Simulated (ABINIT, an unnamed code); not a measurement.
Planning a run of ABINIT 10.8.3 on SnS2 (P-3m1). The input:

```
acell 3*1.0 Angstrom
rprim 
  3.645599877581 0.000000028408 0.000000000000
  -1.822799963392 3.157182091815 0.000000000000
  0.000000000000 0.000000000000 5.893400000000
ntypat 2
znucl 50 16
natom 3
typat 1 2 2
xred 
  -0.000000000000 0.000000000000 0.000000000000
  0.333333333333 0.666666666667 0.252241545298
  0.666666666667 0.333333333333 0.747758454702
pp_dirpath "pseudos"
pseudos "Sn.upf, S.upf"
ecut 38
ngkpt 6 6 4
nshiftk 1
shiftk 0.11 0.21 0.31
kptopt 3
chksymbreak 0
iscf -2
irdden 1
istwfk *1
nband 32
nbdbuf 4
tolwfr 1e-09
nstep 60
prtvol 0
indata_prefix "in"
outdata_prefix "out"
tmpdata_prefix "tmp"
```

```sh
OMP_NUM_THREADS=1 mpirun -n 8 abinit run.abi > log
```

Estimate wall time and host memory on 8 MPI ranks of AMD EPYC 9R45, shared host.

It took 34 s; on shared hardware allow 17 s to 67 s. Peak host memory was 0.95 GiB.

[Paths, hosts, dates, memory and timing lines, banners, echoed tables and standing remarks are left out of the program output.]

[Logs are printed without paths, hosts, clocks, repeated set-up lines and the standing remarks that a program may print on its own settings, such as how far it seeks lower states.]

[Runs of the session that timed out or met a known fault of the program may be left out.]

[Hosts, paths, dates, database ids (printed as entryN), source tags and the programs' standing remarks are cut or masked in the printed files.]

[G0W0 gaps are taken among the corrected bands and points alone; a level outside them can change the order at an edge.]

[Where the unnamed code stands beside ABINIT at settings called matched, ABINIT's density can come from a denser mesh and the files from another edition; pairs whose starting gaps differed by over 0.03 eV were left out, so agreement reads better than it is.]
